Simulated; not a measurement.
## Collinear magnetic orders of SrCo2As2

Aim: find out whether SrCo2As2 carries moments, and which collinear order costs least.

Method: PBE; plane-wave spin-polarised DFT, collinear, default PAW files, self-consistent single point.

In doubt: warnings of the run leave room for a lower electronic state (step 5), so energies may not be the lowest and differences between runs may mislead.

## Step 1: The starting structure

It takes space group I4/mmm (No. 139, tetragonal). Conventional cell: a = 3.982 Å, b = 3.982 Å, c = 11.449 Å, α = 90.00°, β = 90.00°, γ = 90.00°. Sr has 8 As at 3.29 Å and 8 Co at 3.49 Å nearest. Co has 4 As at 2.30 Å and 4 Co at 2.82 Å and 4 Sr at 3.49 Å nearest. Nearest to As lie 4 Co at 2.30 Å and 4 Sr at 3.29 Å. Farther neighbours are not listed.

## Step 2: Start 1: ferro ++

The density is converged from the given moments; the state reached depends on that start.

All moments start parallel, the simplest order.

input.yaml reads:

```yaml
crystal:
  lattice:
    - [-1.9907572976, 1.9907572976, 5.7243631815]
    - [1.9907572976, -1.9907572976, 5.7243631815]
    - [1.9907572976, 1.9907572976, -5.7243631815]
  atoms:
    - { symbol: Sr, position: [0.0, 0.0, 0.0] }
    - { symbol: Co, position: [0.75, 0.25, 0.5], spin: 2.0 }
    - { symbol: Co, position: [0.25, 0.75, 0.5], spin: 2.0 }
    - { symbol: As, position: [0.35135471, 0.35135471, 0.0] }
    - { symbol: As, position: [0.64864529, 0.64864529, 0.0] }
magnetization:
  spin_polarized: true
kpoints:
  mp_grid: { grid: [12, 12, 12] }
hamiltonian:
  xc: pbe
scf:
  occupations: { method: fermi_dirac, width: 0.1 }
checkpoint:
  write: ground.run
  compress: false
  write_wavefunctions: false
  write_every: 100000
```

The run is started by

```console
> dft run input.yaml --threads 4 --pin off --max-ram 8192MiB --backend cpu --events-out ev --progress --plain --runs-dir out
```

Numbers of over 12 decimals in the logs are rounded to 6 here.

Output:

```text
basis.fft_grid_basis auto: the FFT boxes are laid along the combinations [[1, 0, 1], [0, 1, 1], [0, 0, 1]] of the cell's own vectors, 3.982, 3.982 and 6.379 Å long. The dense box has 27×27×45 points. Along the cell's own vectors, as sized, it would have 45×45×45, 2.78 times as many. Of the 16 symmetry operations that the crystal satisfies within crystal.symmetry.tolerance (time reversal apart; of a slab, those that k [...]
Engine: dft, aarch64-unknown-linux-gnu
Pseudopotentials: kind: paw
Pseudopotential: Sr, paw, valence charge 10, recommended cutoff 420 eV (normal), Sr.paw
Pseudopotential: Co, paw, valence charge 17, recommended cutoff 420 eV (normal), Co.paw
Pseudopotential: As, paw, valence charge 15, recommended cutoff 420 eV (normal), As.paw
Functional definition: PBE
  parameter kappa = 0.804
  parameter beta = 0.066725
  exchange = pbe_x(kappa = kappa, mu = beta*pi^2/3)
  correlation = pbe_c(beta = beta)
Crystal: 5 atoms, lattice volume = 90.745 Å³
Basis set: ecut = 420 eV, 1807 PW (Γ), FFT grids on a1+a3, a2+a3, a3
Bands: 47, of which v1, the nominal top of the filled ones, is band 37 counted from 1 (36 counted from 0)
Symmetry: 16 space group operations
Space group: I4/mmm (ITA 139), of the structure as read, at distance tolerance 4.5e-5 Å
Magnetic group: BNS 139.531 (UNI 1191), of the structure as read, at distance tolerance 4.5e-5 Å
k-points: 163 of 1728
Non-local potential: Sr, projectors of the file, l = 0: 3, l = 1: 2, l = 2: 2
Non-local potential: Co, projectors of the file, l = 0: 3, l = 1: 2, l = 2: 3, l = 3: 1
Non-local potential: As, projectors of the file, l = 0: 2, l = 1: 2, l = 2: 3, l = 3: 1
PAW form: soft (Blöchl's): semilocal exchange-correlation on the pseudo side does not see the compensation charge
PAW one-centre angular grid: Sr, 110 points (default); XC on 64 Gauss nodes
PAW one-centre angular grid: Co, 590 points (default); XC on 64 Gauss nodes
PAW one-centre angular grid: As, 590 points (default); XC on 64 Gauss nodes
Initial density: superposition of atomic densities (chi_scale 0.1, normalization cell, long waves kept (reshape's long-wave potential 0.01 eV rms))
Starting moments: Σ|m| = 4 μB on 2 of 5 sites
Initial wavefunctions: pseudopotential atomic-orbital guess
Functional: x = pbe(κ = 0.804, μ = 0.219515), c = pbe(β = 0.066725)
SCF iter   1: F=—  HF=-23512.355175 eV  |F-HF|=—  |Δ(HF+E_count)|=         —  Δρ=1.18e-1 (↑1.18e-1 ↓2.17e-2)  dr2=1.14e1  dr2_m=2.86e0  M=1.950 μB ∫|m|=2.255 μB  β_m=0.30  ethr=3.10e-3  ⟨swp⟩=7.4  Hψ=66128  notcnv=0  defer=44
Mixer restart at iter 1: flushing history
preconditioner: auto → Kerker (q_TF=auto, 2.637 Å⁻¹)  [metal: Δε(μ)=0.000 eV  Ē_g=9.472 eV  σ=0.100 eV  W_gap=0.00  n_scr=32 (ndim 8)  ℏωp=23.4 eV  f_vac=0.000  D(μ)=6.14/eV (n_scr^D=62)]
spin=Collinear: Kerker preconditioning applied to the charge; magnetization (m = ρ↑ − ρ↓) channel mixes plain (no charge-response kernel on spin).
SCF iter   2: F=—  HF=-23509.009156 eV  |F-HF|=—  |Δ(HF+E_count)|=    3.35e0  Δρ=4.98e-2 (↑4.55e-2 ↓4.98e-2)  dr2=8.44e-1  dr2_m=1.76e0  M=1.822 μB ∫|m|=2.070 μB  β_m=0.37  ethr=3.10e-3  ⟨swp⟩=2.9  Hψ=34052  notcnv=0  defer=407
SCF iter   3: F=—  HF=-23510.148624 eV  |F-HF|=—  |Δ(HF+E_count)|=    1.14e0  Δρ=4.81e-2 (↑3.38e-2 ↓4.81e-2)  dr2=4.46e-1  dr2_m=1.33e0  M=1.493 μB ∫|m|=1.713 μB  β_m=0.42  ethr=1.14e-3  ⟨swp⟩=2.3  Hψ=23739  notcnv=0  defer=475
SCF iter   4: F=—  HF=-23511.385593 eV  |F-HF|=—  |Δ(HF+E_count)|=    1.24e0  Δρ=3.46e-2 (↑7.08e-3 ↓3.46e-2)  dr2=7.91e-1  dr2_m=3.12e-1  M=1.256 μB ∫|m|=1.407 μB  β_m=0.68  ethr=6.03e-4  ⟨swp⟩=2.6  Hψ=26221  notcnv=0  defer=488
SCF iter   5: F=—  HF=-23511.856910 eV  |F-HF|=—  |Δ(HF+E_count)|=   4.71e-1  Δρ=5.55e-3 (↑5.55e-3 ↓3.48e-3)  dr2=3.85e-2  dr2_m=1.48e-3  M=1.078 μB ∫|m|=1.180 μB  β_m=0.84  ethr=6.03e-4  ⟨swp⟩=3.0  Hψ=33122  notcnv=0  defer=516
SCF iter   6: F=—  HF=-23511.853513 eV  |F-HF|=—  |Δ(HF+E_count)|=   3.40e-3  Δρ=2.74e-3 (↑2.74e-3 ↓1.94e-3)  dr2=1.18e-2  dr2_m=2.02e-4  M=1.077 μB ∫|m|=1.178 μB  β_m=0.85  ethr=5.21e-5  ⟨swp⟩=2.0  Hψ=23537  notcnv=0  defer=508
SCF iter   7: F=—  HF=-23511.849978 eV  |F-HF|=—  |Δ(HF+E_count)|=   3.53e-3  Δρ=1.60e-3 (↑8.66e-4 ↓1.60e-3)  dr2=4.64e-3  dr2_m=1.36e-4  M=1.083 μB ∫|m|=1.184 μB  β_m=0.85  ethr=1.59e-5  ⟨swp⟩=2.0  Hψ=28449  notcnv=0  defer=513
SCF iter   8: F=—  HF=-23511.849724 eV  |F-HF|=—  |Δ(HF+E_count)|=   2.54e-4  Δρ=8.11e-4 (↑1.75e-4 ↓8.11e-4)  dr2=9.64e-4  dr2_m=1.13e-4  M=1.080 μB ∫|m|=1.181 μB  β_m=0.93  ethr=6.28e-6  ⟨swp⟩=1.2  Hψ=15450  notcnv=0  defer=512
SCF iter   9: F=—  HF=-23511.849685 eV  |F-HF|=—  |Δ(HF+E_count)|=   3.95e-5  Δρ=2.79e-4 (↑2.79e-4 ↓9.09e-5)  dr2=8.88e-5  dr2_m=1.52e-5  M=1.077 μB ∫|m|=1.178 μB  β_m=0.96  ethr=1.30e-6  ⟨swp⟩=2.0  Hψ=17570  notcnv=0  defer=512
SCF iter  10: F=—  HF=-23511.849672 eV  |F-HF|=—  |Δ(HF+E_count)|=   1.25e-5  Δρ=1.07e-4 (↑2.16e-5 ↓1.07e-4)  dr2=9.47e-6  dr2_m=1.95e-6  M=1.075 μB ∫|m|=1.176 μB  β_m=0.93  ethr=1.20e-7  ⟨swp⟩=2.0  Hψ=18913  notcnv=0  defer=512
SCF iter  11: F=—  HF=-23511.849670 eV  |F-HF|=—  |Δ(HF+E_count)|=   1.74e-6  Δρ=4.52e-5 (↑4.52e-5 ↓3.96e-5)  dr2=6.24e-6  dr2_m=8.60e-9  M=1.076 μB ∫|m|=1.176 μB  β_m=0.96  ethr=1.28e-8  ⟨swp⟩=2.0  Hψ=20061  notcnv=0  defer=512
SCF iter  12: F=—  HF=-23511.849671 eV  |F-HF|=—  |Δ(HF+E_count)|=   4.22e-7  Δρ=1.68e-5 (↑1.62e-5 ↓1.68e-5)  dr2=1.23e-6  dr2_m=3.30e-10  M=1.076 μB ∫|m|=1.176 μB  β_m=0.98  ethr=8.44e-9  ⟨swp⟩=2.0  Hψ=17236  notcnv=0  defer=512
SCF iter  13: F=—  HF=-23511.849671 eV  |F-HF|=—  |Δ(HF+E_count)|=   1.59e-8  Δρ=8.80e-6 (↑8.43e-6 ↓8.80e-6)  dr2=2.04e-7  dr2_m=4.49e-11  M=1.076 μB ∫|m|=1.176 μB  β_m=0.78  ethr=1.66e-9  ⟨swp⟩=1.8  Hψ=16386  notcnv=0  defer=512
SCF iter  14: F=—  HF=-23511.849671 eV  |F-HF|=—  |Δ(HF+E_count)|=   2.08e-8  Δρ=2.92e-6 (↑2.92e-6 ↓2.58e-6)  dr2=2.37e-8  dr2_m=4.18e-11  M=1.076 μB ∫|m|=1.176 μB  β_m=0.85  ethr=2.75e-10  ⟨swp⟩=2.0  Hψ=19480  notcnv=0  defer=512
SCF iter  15: F=-23511.849671 eV  HF=-23511.849671 eV  |F-HF|=4.09e-9  |Δ(HF+E_count)|=   3.18e-9  Δρ=1.12e-6 (↑1.07e-6 ↓1.12e-6)  dr2=4.58e-9  dr2_m=1.96e-12  M=1.076 μB ∫|m|=1.176 μB  ethr=3.20e-11  ⟨swp⟩=1.0  Hψ=34422  notcnv=0
SCF 1 converged in 15 iterations: F = -23511.849671 eV  dr2 = 4.58e-9
  greatest PAW one-centre occupation: 1.001 electrons in one spin orbital (limit 2), on the Co atom at site 2 (counted from 0), in its partial waves of l = 1
SCF converged after 15 iterations
Magnetization: 1.0757 μB (37.5378 up, 36.4622 down)
Absolute magnetization: 1.1769 μB (∫|ρ↑−ρ↓|, with the PAW one-centre terms)
Spin contamination: 0.0449 ħ² per cell (⟨S²⟩ above its minimum at these occupations)
Per-site moments (μB) at R_I (Å): [(0.00928221, 1.357015), (0.526312, 0.950506), (0.526312, 0.950506), (0.00174208, 0.950506), (0.00174208, 0.950506)]
Free energy (F): -23511.849671 eV
Harris-Foulkes:  -23511.849671 eV  (|F-HF|=4.09e-9)
Internal energy: -23511.741670 eV  (E = F + TS)
E sigma→0 (E₀):  -23511.795670 eV
Entropy (-TS):   -0.108001 eV (-21.600 meV/atom)
Fermi energy:    13.022867 eV
--- Per-component energies (eV) ---
  E_band       = -1116.283200
  E_kinetic    = 1366.643700
  E_local      = -13060.810319  (includes V_loc(G=0)·N_el)
  E_nonlocal   = -219.631453
  E_hartree    = 6050.559942
  E_xc         = -651.742806
  E_vxc        = -733.856703  (∫ρ·V_xc dr)
  E_paw        = -9404.357075  (= ΣΔE_a)
  E_vpaw       = -569.756324  (= ΣTr[D̂ρ^β])
  E_aug_tail   = 0.000224  (compensation charges beyond the density's cutoff)
  E_ewald      = -7592.403884
  E_smearing   = -0.108001  (= −TS)
  E_closure    = 0.000000  (closes the sum)
  Σ components = -23511.849671   (vs F -23511.849671, Δ=0.00e0)
```

It took 31 s on 4 threads of Arm Neoverse V1, shared host; peak memory 1.1 GiB; 2 min of CPU time.

Site moment by atom:

| atom | site moment (μB) |
| --- | --- |
| Sr1 | 0.009 |
| Co2 | 0.526 |
| Co3 | 0.526 |
| As4 | 0.002 |
| As5 | 0.002 |

The run ends ferromagnetic, with moments up to 0.526 μB.

## Step 3: Run 2 (antiferro +−)

Opposed moments come next; the k mesh has the same density, so that energies compare.

Edit input.yaml of step 2 so:

```diff
@@ -8,3 +8,3 @@
     - { symbol: Co, position: [0.75, 0.25, 0.5], spin: 2.0 }
-    - { symbol: Co, position: [0.25, 0.75, 0.5], spin: 2.0 }
+    - { symbol: Co, position: [0.25, 0.75, 0.5], spin: -2.0 }
     - { symbol: As, position: [0.35135471, 0.35135471, 0.0] }
```

Output:

```text
[...]
Crystal: 5 atoms, lattice volume = 90.745 Å³
Basis set: ecut = 420 eV, 1807 PW (Γ), FFT grids on a1+a3, a2+a3, a3
Bands: 47, of which v1, the nominal top of the filled ones, is band 37 counted from 1 (36 counted from 0)
Symmetry: 8 space group operations
[...]
k-points: 163 of 1728 (time reversal used)
[...]
Starting moments: Σ|m| = 4 μB on 2 of 5 sites
Starting magnetic order: antiferromagnet; an inversion exchanges its spin sublattices: spin-degenerate at every k-point
[...]
SCF iter   1: F=—  HF=-23512.486939 eV  |F-HF|=—  |Δ(HF+E_count)|=         —  Δρ=9.19e-2 (↑9.19e-2 ↓9.19e-2)  dr2=1.22e1  dr2_m=3.68e0  M=-0.001 μB ∫|m|=2.017 μB  β_m=0.30  ethr=3.10e-3  ⟨swp⟩=7.1  Hψ=65900  notcnv=0  defer=98
[...]
SCF iter  22: F=-23511.849671 eV  HF=-23511.849671 eV  |F-HF|=1.64e-8  |Δ(HF+E_count)|=  4.47e-10  Δρ=2.53e-6 (↑2.36e-6 ↓2.53e-6)  dr2=1.72e-8  dr2_m=1.87e-10  M=1.076 μB ∫|m|=1.176 μB  ethr=4.87e-11  ⟨swp⟩=1.0  Hψ=35146  notcnv=0
SCF 1 converged in 22 iterations: F = -23511.849671 eV  dr2 = 1.72e-8
[...]
WARN: the starting moments were not kept: 1 of 2 ended reversed and 1 kept their direction, counting a site from 0.1 of the cell's largest site moment. The largest reversed, site 2 (counted from 0, in the order of the report's site_moments_mub), started with -2.0 μB and closes at +5.3e-1 μB in its sphere. The starting moments cancel, and the net magnetisation is 1.1e0 μB in size, over 0.1 of its absolute magnetisatio [...]
SCF converged after 22 iterations
Magnetization: 1.0757 μB (37.5378 up, 36.4622 down)
Absolute magnetization: 1.1770 μB (∫|ρ↑−ρ↓|, with the PAW one-centre terms)
[...]
Per-site moments (μB) at R_I (Å): [(0.00928231, 1.357015), (0.526313, 0.950506), (0.526320, 0.950506), (0.00174201, 0.950506), (0.00174201, 0.950506)]
Free energy (F): -23511.849671 eV
[...]
Internal energy: -23511.741670 eV  (E = F + TS)
E sigma→0 (E₀):  -23511.795671 eV
Entropy (-TS):   -0.108000 eV (-21.600 meV/atom)
Fermi energy:    13.022870 eV
[...]
```

Elapsed: 85 s, on 4 threads; peak memory 1.1 GiB.

Site moment by atom:

| atom | site moment (μB) |
| --- | --- |
| Sr1 | 0.009 |
| Co2 | 0.526 |
| Co3 | 0.526 |
| As4 | 0.002 |
| As5 | 0.002 |

The run ends ferromagnetic, with moments up to 0.526 μB; some typed moments turned over.

## Step 4: Order 3, typed as antiferro q=(1/2,1/2,1/2) +−−+

Wavevectors q are in fractions of the reciprocal vectors of the first cell as typed.

This order needs a doubled cell of 10 atoms.

input.yaml, the sections that differ from step 3:

```yaml
crystal:
  lattice:
    - [-3.9815145952, 3.9815145952, 11.448726363]
    - [0.0, 0.0, 11.448726363]
    - [0.0, 3.9815145952, 0.0]
  atoms:
    - { symbol: Sr, position: [0.0, 0.0, 0.0] }
    - { symbol: Sr, position: [0.5, 0.0, 0.0] }
    - { symbol: Co, position: [0.0, 0.25, 0.5], spin: 2.0 }
    - { symbol: Co, position: [0.5, 0.25, 0.5], spin: -2.0 }
    - { symbol: Co, position: [0.5, 0.75, 0.5], spin: -2.0 }
    - { symbol: Co, position: [0.0, 0.75, 0.5], spin: 2.0 }
    - { symbol: As, position: [0.0, 0.35135471, 0.0] }
    - { symbol: As, position: [0.5, 0.35135471, 0.0] }
    - { symbol: As, position: [0.0, 0.64864529, 0.0] }
    - { symbol: As, position: [0.5, 0.64864529, 0.0] }
kpoints:
  mp_grid: { grid: [6, 12, 12] }
# magnetization, hamiltonian, scf, checkpoint: as in step 3
```

Output:

```text
[...]
Crystal: 10 atoms, lattice volume = 181.490 Å³
Basis set: ecut = 420 eV, 3591 PW (Γ)
Bands: 94, of which v1, the nominal top of the filled ones, is band 74 counted from 1 (73 counted from 0)
Symmetry: 16 space group operations
[...]
k-points: 100 of 864
[...]
Starting moments: Σ|m| = 8 μB on 4 of 10 sites
[...]
k-point 0 ↑: bands = [... 70 lower, 12.4412, 12.7311, 12.7311, 12.8603, 13.1270, 13.8007, 14.3585, 15.0917, ... 16 higher]
  k-point 1 ↑: bands = [... 70 lower, 12.2234, 12.8510, 12.8831, 13.0795, 13.1240, 13.6079, 14.4389, 14.6494, ... 16 higher]
  k-point 2 ↑: bands = [... 70 lower, 11.9922, 12.9388, 12.9655, 12.9840, 13.2953, 13.4146, 13.8201, 14.0926, ... 16 higher]
  k-point 99 ↓: bands = [... 70 lower, 11.9927, 11.9927, 11.9939, 11.9939, 12.1577, 12.1577, 12.9936, 12.9936, ... 16 higher]
[key lines of the parts left out:]
SCF converged after 14 iterations
Magnetization: 0.0000 μB (74.0000 up, 74.0000 down)
Free energy (F): -47023.622279 eV
Fermi energy:    13.048958 eV
```

It took 4.5 min on 4 threads; peak memory 3.4 GiB; 18 min of CPU time.

The site moment vanishes on all atoms.

The run ends non-magnetic by the rule used here (no moment over 0.15 μB; the largest is 0.000), 7.71 meV an atom above the first run in free energy.

## Step 5: Order 4, typed as antiferro q=(1/2,1/2,1/2) +−+−

A self-consistent run from these starting moments shows which magnetic state they lead to.

The cell is doubled to 10 atoms to hold this order.

Edit input.yaml of step 4 so:

```diff
@@ -10,4 +10,4 @@
     - { symbol: Co, position: [0.5, 0.25, 0.5], spin: -2.0 }
-    - { symbol: Co, position: [0.5, 0.75, 0.5], spin: -2.0 }
-    - { symbol: Co, position: [0.0, 0.75, 0.5], spin: 2.0 }
+    - { symbol: Co, position: [0.5, 0.75, 0.5], spin: 2.0 }
+    - { symbol: Co, position: [0.0, 0.75, 0.5], spin: -2.0 }
     - { symbol: As, position: [0.0, 0.35135471, 0.0] }
```

Output:

```text
[...]
Crystal: 10 atoms, lattice volume = 181.490 Å³
Basis set: ecut = 420 eV, 3591 PW (Γ)
Bands: 94, of which v1, the nominal top of the filled ones, is band 74 counted from 1 (73 counted from 0)
Symmetry: 16 space group operations
[...]
k-points: 100 of 864
[...]
Starting moments: Σ|m| = 8 μB on 4 of 10 sites
[...]
Free energy (F): -47023.693335 eV
[...]
Internal energy: -47023.471170 eV  (E = F + TS)
E sigma→0 (E₀):  -47023.582252 eV
Entropy (-TS):   -0.222165 eV (-22.216 meV/atom)
Fermi energy:    13.022934 eV
[...]
[key lines of the parts left out:]
SCF converged after 15 iterations
Magnetization: 0.0000 μB (74.0000 up, 74.0000 down)
```

Run time: 79 s. Hardware: 4 threads; peak memory 2.2 GiB; 5.2 min of CPU time.

The run ends antiferromagnetic, with moments up to 0.505 μB, 0.601 meV an atom above the first run in free energy.

[end of part 1 of 2]

[Logs and program files are shortened in this print: banners, set-up blocks, solver, clock and traceback lines can be left out without a mark of their own.]

[Logs are printed without paths, hosts, clocks, repeated set-up lines and the standing remarks that a program may print on its own settings, such as how far it seeks lower states.]

[Hosts, paths, dates, database ids (printed as entryN), source tags and the programs' standing remarks are cut or masked in the printed files.]

[Where a cell is said to come from a database of computed structures, the database is the Materials Project.]
